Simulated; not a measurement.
# The (100) face of CsCl-type ZnAg (slab Zn3Ag4): surface electronic structure, part 2 of 2

Aim: the bands that angle-resolved photoemission would see on the (100) face of CsCl-type ZnAg (slab Zn3Ag4), and the vacuum level. Spin–orbit coupling is left out of the bands unless a step names it.

DFT, LDA, plane-wave PAW, default files, scalar-relativistic.

So far, work function, upper face (eV): step 3 (relaxing the atoms) 4.70.

**4. Bands by layer**

This is the main run. States are solved along the surface zone's path and weighed by where they lie along the normal, since photoemission sees the top layers.

Contents of input.yaml:

```yaml
crystal:
  lattice:
    - [3.156, 0.0, 0.0]
    - [0.0, 3.156, 0.0]
    - [0.0, 0.0, 25.468]
  atoms:
    - { symbol: Ag, position: [1.0, 1.0, 0.6753781103] }
    - { symbol: Zn, position: [0.5, 0.5, 0.6224358802] }
    - { symbol: Ag, position: [1.0, 1.0, 0.561960107] }
    - { symbol: Zn, position: [0.5, 0.5, 0.5] }
    - { symbol: Ag, position: [1.0, 1.0, 0.438039893] }
    - { symbol: Zn, position: [0.5, 0.5, 0.3775641198] }
    - { symbol: Ag, position: [1.0, 1.0, 0.3246218897] }
kpoints:
  mp_grid: { grid: [12, 12, 1] }
scf:
  occupations: { method: fermi_dirac, width: 0.05 }
  n_extra_bands: 8
hamiltonian:
  xc: lda
  pseudopotentials: { kind: paw }
output:
  forces: true
  write_potential: true
  volumetric_format: []
  efg: { contact_densities: true }
  dos:
    projected: true
    de: 0.05
    e_range: [-30, 12]
    method: { smearing: { sigma: 0.15, scheme: gaussian } }
  eigenstates:
    kpoints:
      - [0.5, 0.5, 0.0]
      - [0.475, 0.475, 0.0]
      - [0.45, 0.45, 0.0]
      - [0.425, 0.425, 0.0]
      - [0.4, 0.4, 0.0]
      - [0.375, 0.375, 0.0]
      # [... 40 more points ...]
      - [0.5, 0.42857143, 0.0]
      - [0.5, 0.46428571, 0.0]
    e_range: [-8.0, 4.0]
    unfold:
      supercell_matrix: [[1, 0, 0], [0, 1, 0], [0, 0, 1]]
      layers:
        axis: 3
        edges: [0.167562, 0.407802, 0.416819, 0.583181, 0.592197, 0.832437]
```

Run with:

```console
> dft run input.yaml --threads 4 --pin off --max-ram 12288MiB --backend cpu --events-out ev --progress --plain --runs-dir out
```

It took 22 s on 4 threads of Arm Neoverse V1, shared host; peak memory 0.95 GiB.

Numbers from this step:

- free energy: -39570.0752 eV
- energy at zero smearing: -39570.0689 eV
- smearing term TS: 0.01271 eV
- Fermi energy: 3.987 eV
- share of occupied states in no projected shell: 0.0247 of the occupied states in the window
- DOS at the Fermi level: 1.577 states/eV/cell
- work function, upper face: 4.642 eV
- work function, lower face: 4.642 eV

A(k,E), total over k along the path and E. Zero: Fermi level.

Values in eV⁻¹, 12 rows by 16 columns, each cell a mean:
```
 2.3  2.8  2.2  2.9  1.0  1.0  1.0  1.1  1.3  0.6  0.5  1.2  1.5  1.1  3.0  2.5
 4.2  2.4  2.5  1.3  0.6  0.0  0.1  0.0  0.6  1.3  1.6  1.7  1.1  0.8  0.6  3.9
 1.3  1.4  1.2  0.8  0.5  1.0  0.3  0.7  1.3  0.8  0.1  0.1  0.1  0.7  1.4  1.2
 1.7  1.3  0.9  0.5  0.3  0.1  0.7  0.3  0.1  1.9  0.7  0.1  0.7  1.3  1.1  1.9
 2.0  1.2  0.5  0.6  0.7  0.6  0.1  0.3  1.0  0.7  1.7  1.2  1.6  1.4  1.8  1.8
 0.5  1.0  0.7  0.6  0.9  0.6  1.1  0.9  0.6  1.1  1.8  2.3  2.0  2.3  2.0  0.5
 0.2  0.8  1.0  0.5  0.3  1.0  1.0  1.1  0.7  0.2  1.0  2.8  2.1  1.5  0.3  0.2
 5.7  4.7  3.6  2.1  1.8  3.2  3.8  3.7  3.0  2.9  4.1  4.3  4.0  2.7  4.3  5.7
 6.0  7.2  9.3 11.9 11.8  9.4  8.6  8.8 10.9 12.0 10.5  9.3  8.3  8.0  7.2  6.0
 5.3  5.8  6.6  6.5  7.3  8.4  8.1  8.2  7.2  6.4  5.9  5.8  6.4  7.7  6.0  5.3
 4.7  4.3  3.2  1.5  1.4  1.7  2.2  2.0  1.4  1.8  3.0  3.6  3.9  3.5  4.0  4.7
11.7 12.2 13.5 14.9 13.3 11.9 12.1 11.7 12.0 12.7 11.5 11.1 11.7 12.5 12.1 11.7
```
Columns: k along the path (Å⁻¹) from 0 to 3.40; rows upwards: E (eV) from -7.7 to 3.28.

A(k,E), top over k along the path and E. Zero: Fermi level.

Ten even steps from '0' (0.0 eV⁻¹) to '9' (7.6 eV⁻¹), each cell a mean:
```
000101100000000000000000000110
111100100000000000000010000011
210010000000000000001000000012
000000000000000000000000000000
000000000000000000000000000000
100000000000000000000000000000
000000000000000000100000000010
000000000000000000000000000100
000000000000000000001000001000
000000000000000000000010010000
000000000000000000000000100000
000000000000000000000100000000
000000000000000000000000000000
222000000000000000000001000122
112343344555555445544433323211
121224542211111234322233432121
222223334444444433223322232222
223221111111111111111111123322
211000000000000000001111111112
001110000000000000011000000000
332111110001110001111111111233
556799999878887888766667887655
```
Columns: k along the path (Å⁻¹) from 0 to 3.40; rows upwards: E (eV) from -7.7 to 3.28.

A(k,E), middle over k along the path and E. Zero: Fermi level.

Ten even steps from '0' (0.0 eV⁻¹) to '9' (8.1 eV⁻¹), each cell a mean:
```
010100110000000000000000000210
111101200000000000000000000111
211120100000000000000000000012
111000000000000000000000000011
000000000000000010000000000110
000010000000000000000000000000
000100000000000000000000000000
001000000000000000000000000000
210000000000000000101000000002
000000000000000000010000010110
000000000000000000001000111000
000000000000000000001212100000
000000000000000000000100000000
000000000000000000000001100000
554222112112221111122221112445
222443334555555555654433333222
222245865556665567555555343222
123455567765556665544334554321
433210000011111000012233323334
333331111000000011112211112233
333212211111111111221111112233
666799999988888878877888887666
```
Columns: k along the path (Å⁻¹) from 0 to 3.40; rows upwards: E (eV) from -7.7 to 3.28.

Peaks of A(k,E) at the labelled points: for each region the eleven nearest the zero at most, each over 6 % of that point's highest, and the highest may be left out; weight and spread sum the levels within three half widths or 0.3 eV, so near peaks share levels. Peaks of the spectral function, the first 40 of 96 rows:

| point | weight on | E (eV) | A (1/eV) | weight near the peak | rms spread of levels (eV) |
| --- | --- | --- | --- | --- | --- |
| M | total | -3.68 | 7.928 | 6 | 0.202 |
| M | total | -3.48 | 13.36 | 3 | 0.088 |
| M | total | -1 | 12.79 | 2 | 0 |
| M | total | 0.4 | 12.8 | 2 | 0 |
| M | total | 1.36 | 6.595 | 1 | 0 |
| M | total | 1.84 | 7.941 | 2 | 0.052 |
| M | total | 1.94 | 8.046 | 2 | 0.052 |
| M | total | 2.26 | 9.327 | 3 | 0.048 |
| M | total | 2.34 | 14.29 | 3 | 0.048 |
| M | total | 2.68 | 6.72 | 1 | 0 |
| M | top | -4.32 | 3.766 | 0.576 | 0 |
| M | top | -3.9 | 2.81 | 0.696 | 0.114 |
| M | top | -3.68 | 2.388 | 1.695 | 0.174 |
| M | top | -3.48 | 6.481 | 1.291 | 0.078 |
| M | top | -1 | 2.732 | 0.426 | 0 |
| M | top | 0.4 | 4.431 | 0.694 | 0 |
| M | top | 1.84 | 2.731 | 0.723 | 0.052 |
| M | top | 1.94 | 2.928 | 0.723 | 0.052 |
| M | top | 2.34 | 4.276 | 0.763 | 0.039 |
| M | top | 2.68 | 2.397 | 0.362 | 0 |
| M | middle | -3.94 | 12.84 | 2.501 | 0.097 |
| M | middle | -3.68 | 2.866 | 2.504 | 0.098 |
| M | middle | -1 | 6.651 | 1.041 | 0 |
| M | middle | 0.4 | 3.454 | 0.537 | 0 |
| M | middle | 1.36 | 6.281 | 0.976 | 0 |
| M | middle | 1.84 | 1.977 | 0.426 | 0.051 |
| M | middle | 1.94 | 1.697 | 0.426 | 0.051 |
| M | middle | 2.24 | 5.373 | 1.589 | 0.122 |
| M | middle | 2.34 | 5.513 | 1.409 | 0.051 |
| M | middle | 2.68 | 1.62 | 0.228 | 0 |
| Γ | total | -5.1 | 25.45 | 6 | 0.113 |
| Γ | total | -4.78 | 17.28 | 3 | 0.024 |
| Γ | total | -4.42 | 10.1 | 4 | 0.141 |
| Γ | total | -4.38 | 10.2 | 4 | 0.141 |
| Γ | total | -4.12 | 16.8 | 7 | 0.154 |
| Γ | total | -4.04 | 17.1 | 6 | 0.099 |
| Γ | total | -3.88 | 14.75 | 6 | 0.099 |
| Γ | total | -2.44 | 6.237 | 1 | 0 |
| Γ | total | -1.52 | 6.422 | 1 | 0 |
| Γ | total | 0.48 | 6.364 | 1 | 0 |

The DOS has structure finer than the step of the table below, so its rows give means over 1 eV, whole bins alone (the curve runs from -11.2 to 3.33 eV). Peaks (eV: height): total -7.6: 52.9, -6.4: 9.08, -4.1: 24.7; Ag 4d -7.7: 3.86, -6.3: 4.78, -4.1: 23.1; Zn 3d -7.6: 48.0; Ag 5s -7.9: 0.962, -2.2: 1.09, -1.2: 0.982, 2.4: 1.21; Zn 4s -7.9: 1.10, -6.4: 1.84, -0.9: 0.495, 2.4: 0.737.

* holds the states left over by the projection beside any projected weight of its own, shared among the starred shells. The DOS by E, zero at the Fermi level; means over each step; values in states/eV/cell:

| E (eV) | total | Ag 4d | Zn 3d | Ag 5s | Zn 4s | Ag 5p* | Zn 4p* |
| --- | --- | --- | --- | --- | --- | --- | --- |
| -10 | 0.00306 | 0 | 0 | 0.00174 | 0.00128 | 1.2e-5 | 5.0e-6 |
| -9 | 0.431 | 0.00479 | 0.0141 | 0.226 | 0.182 | 0.00270 | 8.3e-4 |
| -8 | 19.3 | 1.63 | 16.3 | 0.635 | 0.721 | 0.0366 | 0.0185 |
| -7 | 13.2 | 0.986 | 11.1 | 0.437 | 0.594 | 0.0318 | 0.0173 |
| -6 | 7.11 | 4.95 | 1.00 | 0.411 | 0.649 | 0.0613 | 0.0419 |
| -5 | 18.2 | 16.5 | 0.930 | 0.443 | 0.147 | 0.125 | 0.0911 |
| -4 | 15.1 | 13.8 | 0.483 | 0.336 | 0.284 | 0.0626 | 0.0433 |
| -3 | 1.31 | 0.584 | 0.0288 | 0.305 | 0.301 | 0.0544 | 0.0387 |
| -2 | 2.11 | 0.570 | 0.0283 | 0.973 | 0.269 | 0.154 | 0.113 |
| -1 | 2.19 | 0.289 | 0.0250 | 0.795 | 0.400 | 0.393 | 0.293 |
| 0 | 2.06 | 0.170 | 0.0168 | 0.535 | 0.361 | 0.562 | 0.420 |
| 1 | 1.61 | 0.0816 | 0.00844 | 0.361 | 0.321 | 0.481 | 0.361 |
| 2 | 2.41 | 0.117 | 0.0134 | 0.766 | 0.513 | 0.570 | 0.427 |

This run's widths, added to any smearing of the DOS itself: Gaussian 0.2 eV, Lorentzian 0.1 eV. Table of intensity by binding energy, zero at the Fermi level; values in % of the maximum within 13 eV:

| binding energy (eV) | 21.2 eV | 60 eV | 1486.7 eV | 9251.7 eV |
| --- | --- | --- | --- | --- |
| -1 | 0.118 | 0.111 | 0.123 | 0.227 |
| 0 | 0.696 | 0.561 | 0.888 | 3.97 |
| 1 | 1.81 | 1.54 | 2.34 | 10.7 |
| 2 | 3.36 | 2.94 | 3.75 | 12.6 |
| 3 | 3.95 | 3.60 | 4.00 | 8.88 |
| 4 | 83.6 | 78.1 | 73.9 | 84.4 |
| 5 | 82.0 | 70.9 | 74.2 | 84.2 |
| 6 | 14.6 | 12.8 | 14.5 | 19.0 |
| 7 | 9.21 | 16.2 | 16.8 | 14.6 |
| 8 | 17.3 | 29.7 | 30.6 | 26.6 |
| 9 | 0.553 | 0.833 | 1.09 | 3.65 |
| 10 | 0.221 | 0.300 | 0.313 | 0.330 |
| 11 | 0.131 | 0.168 | 0.174 | 0.173 |

Maxima picked by a test of local sharpness, so broad peaks and shoulders can be missing; peaks within 0.45 eV of a curve's cut are left out. Valence peaks, by row:

| photon energy (eV) | binding energy (eV) | height (% of the maximum within 13 eV) | main shell | its share (%) |
| --- | --- | --- | --- | --- |
| 21.2 | 7.6 | 53.41 | Zn 3d | 71.31 |
| 21.2 | 6.3 | 20.67 | Ag 4d | 90.17 |
| 21.2 | 4.8 | 86.54 | Ag 4d | 98.92 |
| 21.2 | 4.15 | 100 | Ag 4d | 99.17 |
| 60 | 7.55 | 100 | Zn 3d | 88.09 |
| 60 | 6.3 | 19.35 | Ag 4d | 76.36 |
| 60 | 4.8 | 75.17 | Ag 4d | 97.31 |
| 60 | 4.15 | 92.97 | Ag 4d | 97.97 |
| 1487 | 7.6 | 100 | Zn 3d | 85.48 |
| 1487 | 6.3 | 22.43 | Ag 4d | 74.65 |
| 1487 | 4.8 | 78.05 | Ag 4d | 97.06 |
| 1487 | 4.15 | 88.56 | Ag 4d | 97.54 |
| 1487 | 2.2 | 4.239 | Ag 4d | 78.14 |
| 9252 | 7.6 | 55.14 | Zn 3d | 55.94 |
| 9252 | 6.35 | 33.61 | Ag 4d | 53.01 |
| 9252 | 4.85 | 88.06 | Ag 4d | 94.53 |
| 9252 | 4.15 | 100 | Ag 4d | 94.6 |
| 9252 | 2.15 | 13.29 | Ag 5s | 55.83 |
| 9252 | 1.6 | 12.65 | Ag 5s | 56.69 |
| 9252 | 0.5 | 10.76 | Ag 5s | 53.38 |

The planar mean, electrostatic potential oscillates, so the rows of the table below give means over windows of 0.5 Å about each position, cut where the curve ends. Its maxima inside the range that stand out by 2 % of the span (Å: eV): 8.91: -7.18, 10.33: -4.94, 12.03: -4.45, 13.44: -4.45, 15.14: -4.94, 16.55: -7.18. Its minima: 8.35: -8.59, 9.62: -8.29, 11.18: -8.83, 12.73: -7.95, 14.29: -8.83, 15.85: -8.29, 17.12: -8.59.

From the Fermi level. Table of planar mean, electrostatic potential by z; means over each step:

z (Å), planar mean, electrostatic potential (eV) and a bar from the least value:
```
      0.0       4.64 ##############################
      0.5       4.64 ##############################
      1.0       4.64 ##############################
      1.5       4.64 ##############################
      2.0       4.64 ##############################
      2.5       4.64 ##############################
      3.0       4.64 ##############################
      3.5       4.64 ##############################
      4.0       4.64 ##############################
      4.5       4.64 ##############################
      5.0       4.63 ##############################
      5.5       4.61 ##############################
      6.0       4.53 ##############################
      6.5       4.25 #############################
      7.0       3.19 ###########################
      7.5      -0.93 #################
      8.0      -6.78 ###
      8.5      -8.10 
      9.0      -7.29 ##
      9.5      -8.02 #
     10.0      -6.49 ####
     10.5      -5.57 ######
     11.0      -8.28 
     11.5      -7.26 ##
     12.0      -4.83 ########
     12.5      -7.02 ###
     13.0      -6.87 ###
     13.5      -4.85 ########
     14.0      -7.44 ##
     14.5      -8.14 
     15.0      -5.49 ######
     15.5      -6.68 ####
     16.0      -7.99 #
     16.5      -7.28 ##
     17.0      -8.16 
     17.5      -6.48 ####
     18.0      -0.59 ##################
     18.5       3.34 ###########################
     19.0       4.27 #############################
     19.5       4.54 ##############################
     20.0       4.61 ##############################
     20.5       4.63 ##############################
     21.0       4.64 ##############################
     21.5       4.64 ##############################
     22.0       4.64 ##############################
     22.5       4.64 ##############################
     23.0       4.64 ##############################
     23.5       4.64 ##############################
     24.0       4.64 ##############################
     24.5       4.64 ##############################
     25.0       4.64 ##############################
```

Shapes are the site's partial DOS without matrix elements, which overweights lines from ligand s bands. The intensity by emission energy less the core level's binding energy, zero at the Fermi level; read off at these points; values in % of the unpolarised maximum:

| emission energy less the core level's binding energy (eV) | Ag L-beta2 | Zn L-alpha |
| --- | --- | --- |
| -11.00 | 5.68 | 1.64 |
| -10.50 | 6.87 | 2.26 |
| -10.00 | 8.48 | 3.35 |
| -9.50 | 10.8 | 5.54 |
| -9.00 | 14.0 | 11.2 |
| -8.50 | 18.6 | 29.7 |
| -8.00 | 24.5 | 73.2 |
| -7.58 | 30.3 | 99.7 |
| -7.50 | 31.5 | 99.2 |
| -7.00 | 40.4 | 63.9 |
| -6.50 | 52.8 | 27.6 |
| -6.00 | 68.9 | 14.1 |
| -5.50 | 86.0 | 9.68 |
| -5.00 | 97.8 | 7.73 |
| -4.68 | 100.0 | 6.66 |
| -4.50 | 98.8 | 6.08 |
| -4.00 | 87.4 | 4.27 |
| -3.50 | 68.5 | 2.54 |
| -3.00 | 49.9 | 1.59 |
| -2.50 | 35.8 | 1.16 |
| -2.00 | 26.4 | 0.937 |
| -1.50 | 20.0 | 0.785 |
| -1.00 | 15.5 | 0.662 |
| -0.50 | 12.2 | 0.552 |
| 0.00 | 9.72 | 0.445 |
| 0.50 | 7.81 | 0.360 |
| 1.00 | 6.39 | 0.305 |

Window up to 3.3 eV. Shell moments, by row:

| element | shell | occupied states an atom | centre of occupied part (eV) | rms width of occupied part (eV) | centre up to the window's top (eV) | rms width up to the window's top (eV) |
| --- | --- | --- | --- | --- | --- | --- |
| Ag | 5s | 1.212 | -4.104 | 2.764 | -2.361 | 3.622 |
| Ag | 5p* | 0.2939 | -2.271 | 2.215 | 0.4778 | 2.538 |
| Ag | 4d | 9.863 | -4.848 | 1.085 | -4.79 | 1.244 |
| Zn | 4s | 1.249 | -5.135 | 2.7 | -3.151 | 3.944 |
| Zn | 3d | 9.974 | -7.351 | 0.7545 | -7.339 | 0.8234 |
| Zn | 4p* | 0.2828 | -2.132 | 2.096 | 0.5603 | 2.435 |

Broadened DOS, unweighted empty DOS against E, zero at the Fermi level; read off at these points:

E (eV), broadened DOS, unweighted empty DOS (states/eV/cell) and a bar:
```
    -0.93       0.00 
    -0.82       0.00 
    -0.72       0.00 
    -0.62       0.00 
    -0.53       0.01 
    -0.42       0.04 
    -0.33       0.11 #
    -0.23       0.24 ##
    -0.12       0.48 #####
    -0.03       0.81 ########
     0.07       1.20 ############
     0.17       1.57 ################
     0.28       1.86 ###################
     0.38       2.00 ####################
     0.47       1.99 ####################
     0.57       1.87 ###################
     0.68       1.70 #################
     0.78       1.56 ################
     0.88       1.49 ###############
     0.97       1.50 ###############
     1.07       1.57 ################
     1.18       1.65 #################
     1.27       1.72 #################
     1.38       1.76 ##################
     1.48       1.79 ##################
     1.57       1.84 ##################
     1.68       1.92 ###################
     1.77       2.04 ####################
     1.88       2.19 ######################
     1.98       2.35 ########################
     2.08       2.52 #########################
     2.17       2.68 ###########################
     2.27       2.83 ############################
     2.38       2.93 #############################
     2.48       2.99 ##############################
     2.58       2.98 ##############################
     2.67       2.92 #############################
     2.77       2.82 ############################
```

Recipe: projected DOS times atomic cross section and asymmetry factor (unpolarised light, 54.7° from the beam), occupied states only, Fermi edge at 20 K, a Lorentzian width of 0.1 eV growing by 0 eV per eV of binding energy, and a resolution of 0.2 eV. Each atom is damped by exp[−depth/(λ cos θ)], θ = 0° from the normal, λ from the universal curve. Curves are cut 10 eV under the photon energy, above any shell that the free atom's threshold puts out of reach, or at the lower edge of the window: 11.2 eV at 21.2 eV, 11.2 eV at 60 eV, 11.2 eV at 1486.7 eV and 11.2 eV at 9251.7 eV. A star in tables and legends marks shells that hold the states left over by the projection (2.5 % of the filled ones), a stand-in for orbitals that the files don't project on. Matrix elements of the solid and inelastic losses aren't modelled, nor non-dipole terms, which matter above 3 keV.

How the area divides among the shells (%):

| shell | 21.2 eV | 60 eV | 1486.7 eV | 9251.7 eV |
| --- | --- | --- | --- | --- |
| Ag 5s | 0.1 | 0.1 | 1.1 | 12.9 |
| Ag 4d | 86.2 | 70.4 | 69.8 | 67.4 |
| Zn 4s | 0.1 | 0.2 | 1.3 | 10.3 |
| Zn 3d | 13.5 | 29.4 | 27.7 | 8.8 |

Regions along c: top from 15.1 to 21.2 Å, middle from 10.6 to 14.9 Å.

States with weight above 0.08 nearest the zero at M of the zone, within the window kept, -8.0 to 3.4 eV (levels that the program groups as degenerate share a row):

| E (eV) | weight, total | weight, top | weight, middle |
| --- | --- | --- | --- |
| -3.48 | 1.00 | 0.50 | 0.00 |
| -3.48 | 1.00 | 0.50 | 0.00 |
| -1.00 | 2.00 | 0.43 | 1.04 |
| 0.40 | 2.00 | 0.69 | 0.54 |
| 1.36 | 1.00 | 0.01 | 0.98 |
| 1.84 | 1.00 | 0.34 | 0.24 |
| 1.94 | 1.00 | 0.38 | 0.18 |
| 2.24 | 1.00 | 0.13 | 0.70 |
| 2.34 | 2.00 | 0.63 | 0.71 |
| 2.69 | 1.00 | 0.36 | 0.23 |

States with weight above 0.08 nearest the zero at Γ of the zone, within the window kept, -8.0 to 3.4 eV (levels that the program groups as degenerate share a row):

| E (eV) | weight, total | weight, top | weight, middle |
| --- | --- | --- | --- |
| -4.44 | 1.00 | 0.02 | 0.94 |
| -4.37 | 1.00 | 0.02 | 0.94 |
| -4.12 | 2.00 | 0.88 | 0.23 |
| -4.03 | 2.00 | 0.73 | 0.50 |
| -3.88 | 1.00 | 0.50 | 0.01 |
| -3.88 | 1.00 | 0.50 | 0.01 |
| -2.43 | 1.00 | 0.31 | 0.33 |
| -1.52 | 1.00 | 0.41 | 0.14 |
| 0.48 | 1.00 | 0.31 | 0.36 |
| 2.79 | 1.00 | 0.38 | 0.16 |

The largest force component on a free atom is 0.035 eV/Å, a little over the usual target of 0.03 eV/Å. The work function differs by 0.06 eV from that of the relaxation's coarser mesh, a measure of the mesh error. At the Fermi level the DOS is 1.58 states/eV a cell.

**5. What came out**

```yaml
work_function: 4.64 eV
zn_3d_centre_of_the_filled_part_above_minus_10_ev_from_the_plotted_curve_middle: -7.36 eV
ag_4d_centre_of_the_filled_part_above_minus_10_ev_from_the_plotted_curve_layer_1: -4.57 eV
ag_4d_centre_of_the_filled_part_above_minus_10_ev_from_the_plotted_curve_layer_3: -5.12 eV
```

The Fermi level of the (100) face of CsCl-type ZnAg (slab Zn3Ag4) lies 4.64 eV below the vacuum. Only the strongest levels a point were stored, too few to count surface states. At 21.2 eV the valence spectrum has its highest listed peaks within 10.8 eV at 4.2 eV (Ag 4d), 4.8 eV (Ag 4d) and 7.6 eV (Zn 3d). At 1486.7 eV the valence spectrum has its highest listed peaks within 10.8 eV at 4.2 eV (Ag 4d), 4.8 eV (Ag 4d) and 7.6 eV (Zn 3d). The shell named is the one with most of the intensity, cross sections included, not always the one with most states there. In the main run, from 1486.7 eV towards hard X-rays the Ag 5s share grows by 12 points, as its cross section falls more slowly with photon energy than those of the shells it gains on. Semilocal functionals put filled localised shells such as Ag 4d too near the top of the filled states. Small or evenly spaced maxima in the DOS and spectra can be ripples of the k-mesh or the slab's few quantum-well levels. Spin–orbit coupling is left out, which matters for the heavy atoms here. The slab's own atoms span 8.9 Å, so bulk bands appear as a few quantum-well levels, and states of the two faces can mix.

[Logs are printed without paths, hosts, clocks, repeated set-up lines and the standing remarks that a program may print on its own settings, such as how far it seeks lower states.]

[Hosts, paths, dates, database ids (printed as entryN), source tags and the programs' standing remarks are cut or masked in the printed files.]

[Maps of the electrostatic potential energy from the program leave out the sawtooth potential of an applied field or a dipole correction, so their vacuum need not be flat; work functions include it.]
